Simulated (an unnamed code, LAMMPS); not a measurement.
# An extra electron or hole in amorphous ZrO2 (384 atoms): runs compared

Does an extra electron or hole in amorphous ZrO2 (384 atoms) stay spread out, or do the atoms trap it?

Computed with the unnamed code: Kohn-Sham DFT, r2SCAN, PAW (set soft_1), plane waves.

**1. The cell as built**

The cell holds 384 atoms: 128 Zr and 256 O. Cell: a = 16.941 Å, b = 16.941 Å, c = 16.941 Å, α = 90.0°, β = 90.0°, γ = 90.0°. 384 atoms (128 Zr, 256 O) placed at random at 5.13 g/cm³, melted at 5000 K for 10 ps at fixed volume with the Morse and Coulomb pair potential with partial charges (Pedone, Malavasi, Menziani, Cormack and Segre, J. Phys. Chem. B 110, 11780 (2006)). Quenched from 1800 K to 300 K at 500 K/ps and fixed volume, held 10 ps at zero pressure.

What the set-up can't give: The quench rate of 500 K/ps is many orders above laboratory rates, so the cell is likely richer in defects and strain than a real sample. The starting topology of bonds comes from the classical model, and needn't be the one that DFT or experiment would give. Only the Γ point is sampled, in a cell whose shortest periodic width is 17 Å.

**2. The reference run**

The reference is a single point at the end of the relaxation.

The charged cells start from the geometry of this run, on a uniform background, with spin and a narrow Fermi–Dirac smearing.

Its input, with most atom lines left out:

```yaml
crystal:
  lattice:
    - [16.94083, 0.0, 0.0]
    - [0.0, 16.94083, 0.0]
    - [0.0, 0.0, 16.94083]
  atoms:
    - { symbol: Zr, position: [0.65014, 0.8864, 0.81222] }
    - { symbol: Zr, position: [0.29263, 0.24898, 0.8768] }
    - { symbol: Zr, position: [0.38273, 0.0155, 0.22925] }
    - { symbol: Zr, position: [0.19481, 0.84726, 0.90473] }
    - { symbol: Zr, position: [0.96876, 0.7672, 0.02372] }
    - { symbol: Zr, position: [0.53893, 0.38508, 0.33757] }
    - { symbol: Zr, position: [0.43987, 0.33667, 0.70623] }
    [... atom lines 8 to 384 left out ...]
kpoints:
  mp_grid: { grid: [1, 1, 1] }
hamiltonian:
  xc: r2scan
  pseudopotentials: { kind: paw, paw: { folder: soft_1 } }
scf:
  occupations: { method: fixed }
output:
  forces: true
  stress: true
  populations: true
  dos:
    method: { smearing: { sigma: 0.1 } }
    de: 0.1
    projected: { site_lists: { O: [O], Zr: [Zr] } }
  eigenvalues: true
  write_density: true
  write_potential: true
  volumetric_format: npy
  elf: true
```

```
free energy per atom   : -1779.2324 eV/atom
r.m.s. force component : 0.00669 eV/Å
pressure               : -2.493 GPa
```

Filled and empty levels are parted by 3.79 eV (at Γ alone); a semilocal functional tends to put such gaps too low. In a disordered cell it changes from sample to sample, and tail or defect levels can set it.

**3. The runs**

Each row is one run, on 1 × NVIDIA GB200 with 32 threads of Arm Neoverse V2, shared host. The free energy is the program's total, comparable only between runs with the same functional, potentials and atoms; between charge states it hangs on the program's zero of potential.

```
                                              run  atoms    outcome  ionic steps, all passes  free energy (eV)     time  host memory (GiB)  planned on the GPU (GiB)
                        Single point at the start    384  converged                        -       -683205.249    9.1 s                1.9                        26
                                       Relaxation    384  converged                       18       -683225.223  2.1 min                1.9                         -
             Single point at the relaxed geometry    384  converged                        -       -683225.223     22 s                6.1                        26
                    An extra electron, atoms held    384  converged                        -       -683212.256     57 s                6.1                         -
                 An extra electron, atoms relaxed    384  converged                       12       -683212.583  2.1 min                2.7                         -
An extra electron, levels at the relaxed geometry    384  converged                        -       -683212.583     24 s                6.4                         -
          Neutral at the geometry of the electron    384  converged                        -       -683224.485    9.3 s                3.6                        26
                        An extra hole, atoms held    384  converged                        -       -683234.302     36 s                6.4                         -
                     An extra hole, atoms relaxed    384  converged                       11       -683234.878  1.9 min                2.7                         -
    An extra hole, levels at the relaxed geometry    384  converged                        -       -683234.878     24 s                6.5                         -
              Neutral at the geometry of the hole    384  converged                        -       -683223.907     10 s                3.7                        26
           HSE06, neutral at the relaxed geometry    384  converged                        -       -681683.776  3.5 min                 42                         -
```

In some runs the program notes that the stability of the SCF solution was not settled, the exchange threshold is loose for the stress and the SCF threshold is loose for the stress.

Local excerpt of 8 atoms (numbers count through the whole input) about Zr51, which holds the most spin of the extra electron after relaxation; x, y, z are measured from there.

```
atom      x      y      z  distance (Å)  intrinsic-atomic-orbital charge (e)  moment (μB)
Zr51   0.00   0.00   0.00          0.00                                 1.41         0.15
O199  -0.74   1.77  -0.80          2.08                                -0.76         0.00
O354   1.60   1.20   0.85          2.17                                -0.78         0.00
O320   0.06  -2.00  -0.90          2.20                                -0.76         0.02
O327  -2.22  -0.41   0.01          2.26                                -0.75         0.00
O259   0.36   0.02  -2.26          2.29                                -0.73         0.00
O326   0.89  -1.39   1.60          2.30                                -0.79         0.01
O305  -1.09   0.96   1.81          2.32                                -0.77         0.00
```

The surroundings of O175, which holds the most spin of the extra hole after relaxation, nearest first, numbered as they follow in the input and with coordinates relative to it.

```
 atom      x      y      z  distance (Å)  intrinsic-atomic-orbital charge (e)  moment (μB)
 O175   0.00   0.00   0.00          0.00                                -0.58         0.57
 O157  -0.82   1.21  -1.51          2.10                                -0.64         0.34
Zr109  -0.27  -0.81  -2.04          2.22                                 1.51        -0.01
 Zr80   1.29   1.65  -0.77          2.23                                 1.51        -0.01
  Zr3  -1.66  -0.03   1.50          2.24                                 1.58         0.00
 O148  -0.36  -1.62   2.08          2.67                                -0.82         0.03
 O249   2.05   0.25   1.92          2.82                                -0.78         0.01
 O352  -1.92  -1.62  -1.31          2.84                                -0.76         0.00
 O205   2.81   0.15  -0.61          2.88                                -0.75         0.00
 O135  -1.91   1.90   1.03          2.88                                -0.76         0.00
```

**4. Energies and spread of the extra charge**

Energies are differences within one cell and functional; the shift is the gain plus the neutral cell's energy at the new geometry, that is how much cheaper the vertical process becomes there. The spread is the participation number of the site moments (1/Σw², over the spin inside atomic spheres), with the atom that holds the largest share and the spin that the spheres hold in all.

```
 carrier  charged less neutral, atoms held (eV)  gain on relaxing (eV)  neutral cell at that geometry, less the reference (eV)  shift of the vertical energy (eV)       spread, atoms held          spread, relaxed
electron                                 12.967                  0.327                                                   0.738                              1.065  60; Zr22 5 % of 0.35 μB  4; Zr51 37 % of 0.40 μB
    hole                                 -9.079                  0.575                                                   1.315                              1.891  35; O175 9 % of 1.06 μB  2; O175 56 % of 1.01 μB
```

**5. What came out**

The extra electron gains 0.33 eV as the atoms relax, and its spin goes from about 60 to 4 atoms: the atoms trap it, with the largest share on Zr51. The Zr51–O327 distance goes from 2.15 to 2.26 Å. With the atoms held, the spheres hold only 0.35 of the 0.81 μB, so the spread is read from a small part of the spin. The extra hole gains 0.58 eV as the atoms relax, and its spin goes from about 35 to 2 atoms: the atoms trap it, with the largest share on O175. The O175–O157 distance goes from 2.40 to 2.10 Å. HSE06 puts the gap of the neutral cell at 4.87 eV, against 3.79 eV. Adding the two vertical energies gives 3.89 eV, against a gap of 3.79 eV in the neutral cell. The zero of the potential cancels in this sum; the excess isn't taken apart here: charging of a small cell, filling of bands on a coarse mesh and the attraction to the background can all enter.

**Limits.** Single energies of charged cells hang on the program's zero of potential. In the spin-polarised runs the search for a state of lower energy was switched off. No distortion was seeded, so a trapped state behind a barrier can't be found. Local and semilocal functionals favour spread-out charges, so trapping can be missed. The pressure of -2.5 GPa says that the cell would shrink at this level of theory. Charged cells carry a uniform background, with no correction for images.

The DFT runs together took 13 min of wall time.

[Logs are printed without paths, hosts, clocks, repeated set-up lines and the standing remarks that a program may print on its own settings, such as how far it seeks lower states.]

[Hosts, paths, dates, database ids (printed as entryN), source tags and the programs' standing remarks are cut or masked in the printed files.]
